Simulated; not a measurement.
Computed results, one entry a study.

### Doping Li (Im-3m) with electrons and holes

The structure is cubic, space group Im-3m (No. 229). Conventional cell: a = 3.434 Å, b = 3.434 Å, c = 3.434 Å, α = 90.00°, β = 90.00°, γ = 90.00°. Nearest to Li lie 8 Li at 2.97 Å.

| Quantity | Value |
| --- | --- |
| method | DFT PBE, scalar-relativistic, plane waves, PAW; PAW set soft_1 |
| program | unnamed code |
| settings of one run | cutoff 420 eV, 9×9×9 k-mesh, Methfessel-Paxton occupations, smearing width 0.2 eV, 16×16×16 scattering mesh, 3×3×3 q-mesh, PAW set soft 1 |
| cost | 10 runs, 2.2 min in all on 4 threads of Intel Xeon at 2.80GHz (Skylake/Cascade Lake), shared host (the runs of this entry) |
| notes | In doubt: the program doubts the meshes or the phonons of the coupling sums (in some of the runs), which bears on λ, Tc and transport values. The program’s warnings: vibrations at or below zero. The resistivity is not converged: the component that moves most changes by 14 % between the two finest meshes at 300 K. Rows over the melting point describe no crystal. The cell is held at the neutral lattice, and the background stands in for dopants, which would also scatter. With +0.1, +0.05 and +0.05 electrons a cell a mode turns imaginary on these meshes. In the run quoted no mode is imaginary at the wavevectors of the 3×3×3 mesh; another run of the session found or stopped at an imaginary mode. In the plain interpolation 0.22 % of the modes are imaginary. Only scattering by harmonic phonons counts; impurities, grain boundaries and thermal expansion are left out. |
| run | PBE, q 3×3×3, k 9×9×9, scattering 16×16×16 |
| coupling constant λ | 0.451 |
| log mean phonon energy ħω_log | 14.9 meV |
| states at the Fermi level | 0.238 states/eV/spin/cell |
| Drude plasma energy | 6.66 eV |
| Hall coefficient at 300 K | -14 × 10⁻¹¹ m³/C |
| change between its two finest scattering meshes | λ 17 %, resistivity at 300 K 14 % |
| time of that run | 23 s |
| -0.2 electrons a cell: N(E_F), λ, ρ(300 K) | 0.202 states/eV a spin, 0.226, 5.27 μΩ cm |
| -0.1 electrons a cell: N(E_F), λ, ρ(300 K) | 0.218 states/eV a spin, 0.310, 7.52 μΩ cm |
| -0.05 electrons a cell: N(E_F), λ, ρ(300 K) | 0.226 states/eV a spin, 0.351, 8.77 μΩ cm |
| +0 electrons a cell: N(E_F), λ, ρ(300 K) | 0.238 states/eV a spin, 0.451, 11.0 μΩ cm |
| +0.2 electrons a cell: N(E_F), λ, ρ(300 K) | 0.288 states/eV a spin, 1.31, 19.8 μΩ cm |

Over the 5 runs that ended, ρ(300 K) of Li (Im-3m) spans 5.27 to 19.8 μΩ cm and λ 0.226 to 1.31; the run with 0.2 electrons added a cell on a uniform background lies farthest from the median resistivity of 8.77 (+125 %). λ rises and falls with the density of states across the fillings, though the phonons change too.

[Hosts, paths, dates, database ids (printed as entryN), source tags and the programs' standing remarks are cut or masked in the printed files.]
